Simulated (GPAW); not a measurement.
**P K-edge XANES of SnP (I4mm)**

Aim: the dependence of the P K near-edge features of SnP (I4mm) on volume.

Calculated with GPAW 26.7.0; X-ray absorption from dipole matrix elements to empty bands, plane-wave PAW LDA.

## (1) Set-up

Symmetry: I4mm, No. 107, tetragonal system. The conventional cell has a = 3.831 Å, b = 3.831 Å, c = 5.963 Å, α = 90.00°, β = 90.00°, γ = 90.00°. Nearest to Sn lie 5 P at 2.55 to 2.74 Å. P has 5 Sn at 2.55 to 2.74 Å nearest. Farther neighbours are not listed.

## (2) Ground state of the crystal

A plain self-consistent run shows whether there is a gap, which decides the set-up of the core-hole run.

scf.py reads:

```python
import numpy as np
from ase import Atoms
from ase.parallel import parprint, paropen
from gpaw import GPAW, PW, FermiDirac, Mixer, MixerDif, setup_paths
from gpaw.test import gen
setup_paths.insert(0, '.')
gen('P', name='nch1s', xcname='LDA', corehole=(1, 0, 0), write_xml=True)
from gpaw.mpi import world
world.barrier()

atoms = Atoms('SnP',
    cell=[[-1.9155, 1.9155, 2.9815],
     [1.9155, -1.9155, 2.9815],
     [1.9155, 1.9155, -2.9815]],
    scaled_positions=[[0, 0, 0],
     [0.428, 0.428, 0]],
    pbc=True)
atoms.calc = calc = GPAW(legacy_gpaw=True, mode=PW(430), xc='LDA', setups={1: 'nch1s'},
    kpts={'size': (9, 9, 9), 'gamma': True}, occupations=FermiDirac(0.05),
    charge=0, mixer=Mixer(0.1, 5, 50), maxiter=150,
    convergence={'density': 0.0001}, txt='scf.txt')
energy = atoms.get_potential_energy() + calc.get_reference_energy()
ef = calc.get_fermi_level()
out = dict(energy=energy, fermi=ef, forces=atoms.get_forces().tolist())
parprint(f'all-electron energy {energy:.4f} eV, Fermi level {ef:.4f} eV')
ev = np.array([[calc.get_eigenvalues(k, s) for k in range(len(calc.get_ibz_k_points()))] for s in range(calc.get_number_of_spins())])
out['homo'], out['lumo'], out['counts'] = ev[ev < ef].max(), ev[ev > ef].min(), sorted(set((ev < ef).sum((0, 2)).tolist()))
out['filled'] = (ev[:, 0] < ef).sum(1).tolist()
import json
with paropen('out.json', 'w') as f:
    json.dump(out, f)
```

On the command line:

```console
$ OMP_NUM_THREADS=1 mpirun -n 2 gpaw python scf.py
```

Numbers of over 12 decimals in the logs are rounded to 6 here.

The program printed:

```text
Input parameters:
  convergence: {density: 0.0001}
  kpts: {gamma: True,
         size: (9, 9, 9)}
  maxiter: 150
  mixer: {backend: pulay,
          beta: 0.1,
          method: separate,
          nmaxold: 5,
          weight: 50}
  mode: {ecut: 430.0,
         name: pw}
  occupations: {fixmagmom: False,
                name: fermi-dirac,
                width: 0.05}
  setups: {1: nch1s}

Initialize ...

[... PAW data sets ...]

Reference energy: -177138.192621  # eV

Spin-paired calculation

[... convergence settings ...]
Symmetries present (total): 8
  [... symmetry matrices ...]

729 k-points: 9 x 9 x 9 Monkhorst-Pack grid
75 k-points in the irreducible part of the Brillouin zone
       k-points in crystal coordinates                weights
   0:     0.00000000    0.00000000    0.00000000          1/729
   1:     0.11111111   -0.11111111    0.00000000          4/729
   2:     0.11111111   -0.11111111    0.11111111          4/729
   3:     0.11111111    0.00000000    0.00000000          8/729
   4:     0.11111111    0.11111111   -0.11111111          2/729
   5:     0.22222222   -0.22222222    0.00000000          4/729
   6:     0.22222222   -0.22222222    0.11111111          8/729
   7:     0.22222222   -0.22222222    0.22222222          4/729
   8:     0.22222222   -0.11111111    0.00000000         16/729
   9:     0.22222222   -0.11111111    0.11111111          8/729
          ...
  74:     0.44444444    0.44444444    0.44444444          8/729

Wave functions: Plane wave expansion
  Cutoff energy: 430.000 eV
  Number of coefficients (min, max): 866, 903
  Pulay-stress correction: 0.000000 eV/Ang^3 (de/decut=0.000000)
  Using FFTW library
  Wavefunction extrapolation:
    Improved wavefunction reuse through dual PAW basis

Occupation numbers: Fermi-Dirac:
  width: 0.0500  # eV

Eigensolver
   Davidson(niter=2)

Densities:
  Coarse grid: 20*20*20 grid
  Fine grid: 40*40*40 grid
  Total Charge: 0.000000

Density mixing:
  Method: separate
  Backend: pulay
  Linear mixing parameter: 0.1
  old densities: 5
  Width of damping distribution: 1.1
  Damping of long wavelength oscillations: 50

[... Hamiltonian set-up ...]
Number of atoms: 2
Number of atomic orbitals: 13
Number of bands in calculation: 13
Number of valence electrons: 19
Bands to converge: occupied

... initialized

Initializing position-dependent things.

Density initialized from atomic densities
Creating initial wave functions:
  13 bands from LCAO basis set

       P

       Sn

Atomic positions and initial magnetic moments

Positions:
   0 Sn     0.000000    0.000000    0.000000    ( 0.0000,  0.0000,  0.0000)
   1 P      0.000000   -0.000000    2.552164    ( 0.0000,  0.0000,  0.0000)

Unit cell:
           periodic     x           y           z      points  spacing
  1. axis:    yes   -1.915500    1.915500    2.981500    20     0.1612
  2. axis:    yes    1.915500   -1.915500    2.981500    20     0.1612
  3. axis:    yes    1.915500    1.915500   -2.981500    20     0.1354

  Lengths:   4.028352   4.028352   4.028352
  Angles:  123.215583 123.215583  84.515206

Effective grid spacing dv^(1/3) = 0.1762

iter:   1   -10.927876
iter:   2   -10.874578   -1.38  -1.27
iter:   3   -10.771523   -1.96  -1.35
iter:   4   -10.768804   -3.23  -1.70
iter:   5   -10.765889c  -3.48  -1.85
iter:   6   -10.765586c  -4.43  -2.68
iter:   7   -10.765518c  -4.96  -2.89
iter:   8   -10.765470c  -5.05  -3.08
iter:   9   -10.765460c  -6.47  -3.38
iter:  10   -10.765470c  -6.24  -3.43
iter:  11   -10.765479c  -6.52  -3.46
iter:  12   -10.765458c  -5.93  -3.37
iter:  13   -10.765457c  -6.51  -3.91
iter:  14   -10.765457c  -7.74c -4.14c

Converged after 14 iterations.

Dipole moment: (-0.000000, -0.000000, -0.426655) |e|*Ang

Energy contributions relative to reference atoms: (reference = -177138.192621)

Kinetic:        +11.942576
Potential:      -10.925431
External:        +0.000000
XC:             -11.780860
Entropy (-ST):   -0.006373
Local:           +0.001444
SIC:             +0.000000
--------------------------
Free energy:    -10.768644
Extrapolated:   -10.765457

Showing only first 2 kpts
 Kpt  Band  Eigenvalues  Occupancy
  0     7      5.64984    2.00000
  0     8      5.64984    2.00000
  0     9      5.99748    2.00000
  0    10     11.18859    0.00000

  1     7      5.24205    2.00000
  1     8      5.60401    2.00000
  1     9      7.63094    0.00041
  1    10     10.63024    0.00000

Fermi level: 7.20604

No gap
No difference between direct/indirect transitions

Forces in eV/Ang:
  0 Sn    0.00000    0.00000   -0.23450
  1 P     0.00000    0.00000    0.24562
Scalar-relativistic atomic LDA calculation for P (Phosphorus, Z=15)
Core hole in 1s state (1s occupation: 2.0)
450 radial gridpoints.
|------------------------------------------------|
|------------------------------------------------|
[... the atom generator's iteration count ...]

Energy contributions:
-------------------------
Kinetic:     +341.479749
XC:           -21.839194
Potential:   -660.402537
-------------------------
Total:       -340.761981

state      eigenvalue         ekin         rmax
-----------------------------------------------
1s^2.0 :   -76.281580   106.327718        0.068
2s^2.0 :    -6.362337    15.621703        0.420
2p^6.0 :    -4.575935    14.804944        0.354
3s^2.0 :    -0.515028     2.181743        1.565
3p^3.0 :    -0.205646     1.462587        1.827
-----------------------------------------------
(units: Bohr and Hartree)

Generating PAW setup
Kinetic energy of the core from tauc = 333.550059
Cutoffs:
rc(s)=1.800
rc(p)=1.800
rc(d)=1.800
rc(vbar)=1.620
rc(comp)=1.800
rc(nct)=1.800

Kinetic energy of the core states: 332.728503
Charge: 0.0
Core electrons: 10.0
Valence electrons: 5.0
Pseudo-core charge: 0.181656
Shape function alpha=3.086
Pseudo-electron charge 5.454854
state    eigenvalue         norm
--------------------------------
3s(2) :    -0.515028     1.126397
*s    :     0.484972
3p(3) :    -0.205646     1.006802
*p    :     0.794354
*d    :     0.000000
--------------------------------

Diagonalizing with gridspacing h=0.050

state   all-electron     PAW
-------------------------------
3s:      -0.515028    -0.515337
3p:      -0.205646    -0.205904
*d:                    0.038554
*f:                    0.072541
-------------------------------
all-electron energy -177148.9581 eV, Fermi level 7.2060 eV
```

The job ended after 10 s (2 MPI ranks of Arm Neoverse V1, shared host; peak memory 0.17 GiB; 20 s of CPU time).

The mesh shows no gap, so the system is treated as a metal and the core electron is put at the Fermi level (neutral cell).

## (3) Supercell without a hole, the energy reference

The photon energy needs a difference of total energies, so the cell and mesh of the coming hole run are first run without a hole.

scf.py: that of step 2 with these lines changed.

```diff
@@ -10,11 +10,17 @@
 
-atoms = Atoms('SnP',
-    cell=[[-1.9155, 1.9155, 2.9815],
-     [1.9155, -1.9155, 2.9815],
-     [1.9155, 1.9155, -2.9815]],
+atoms = Atoms('Sn4P4',
+    cell=[[3.831, -3.831, 0],
+     [-3.831, -3.831, 0],
+     [0, 3.831, -5.963]],
     scaled_positions=[[0, 0, 0],
-     [0.428, 0.428, 0]],
+     [0.75, 0.25, 0.5],
+     [0.5, 0.5, 0],
+     [0.25, 0.75, 0.5],
+     [0.786, 0.786, 0.572],
+     [0.536, 0.036, 0.072],
+     [0.286, 0.286, 0.572],
+     [0.036, 0.536, 0.072]],
     pbc=True)
-atoms.calc = calc = GPAW(legacy_gpaw=True, mode=PW(430), xc='LDA', setups={1: 'nch1s'},
-    kpts={'size': (9, 9, 9), 'gamma': True}, occupations=FermiDirac(0.05),
+atoms.calc = calc = GPAW(legacy_gpaw=True, mode=PW(430), xc='LDA', setups={4: 'nch1s'},
+    kpts={'size': (4, 4, 4), 'gamma': True}, occupations=FermiDirac(0.1),
     charge=0, mixer=Mixer(0.1, 5, 50), maxiter=150,
```

The program printed:

```text
Input parameters:
  convergence: {density: 0.0001}
  kpts: {gamma: True,
         size: (4, 4, 4)}
  maxiter: 150
  mixer: {backend: pulay,
          beta: 0.1,
          method: separate,
          nmaxold: 5,
          weight: 50}
  mode: {ecut: 430.0,
         name: pw}
  occupations: {fixmagmom: False,
                name: fermi-dirac,
                width: 0.1}
  setups: {4: nch1s}

Initialize ...

[...]
<dir> UserWarning: Initial realspace grid (27,27,35) inconsistent with symmetries.
  warnings.warn(
<dir> UserWarning: Using symmetrized grid: (35,35,35).

  warnings.warn('Using symmetrized grid: ({},{},{}).\n'.format(*N_c))
<dir> UserWarning: Initial realspace grid (27,27,35) inconsistent with symmetries.
  warnings.warn(
<dir> UserWarning: Using symmetrized grid: (35,35,35).

  warnings.warn('Using symmetrized grid: ({},{},{}).\n'.format(*N_c))
all-electron energy -708595.7700 eV, Fermi level 7.2233 eV
[key lines of the parts left out:]
Converged after 13 iterations.
Dipole moment: (0.000000, -3.167179, 14.953284) |e|*Ang
Free energy:    -43.046636
Fermi level: 7.22329
```

It took 44 s on 2 MPI ranks; peak memory 0.26 GiB; 89 s of CPU time.

Reference energy: -708595.770 eV with the cores included.

(Part 1 of 3 ends here.)

[Banner, clock and machine lines of the logs are left out without a mark of their own.]

[Logs are printed without paths, hosts, clocks, repeated set-up lines and the standing remarks that a program may print on its own settings, such as how far it seeks lower states.]

[Hosts, paths, dates, database ids (printed as entryN), source tags and the programs' standing remarks are cut or masked in the printed files.]

[Lists of maxima count a maximum above −3 eV only where it reaches 4 % of the highest in the window and stands out from its surroundings by 2 % of it (1.5 % where it reaches 55 %); shoulders and weaker maxima are passed over, and of the rest the first, up to two pre-edge ones and the few strongest are named.]
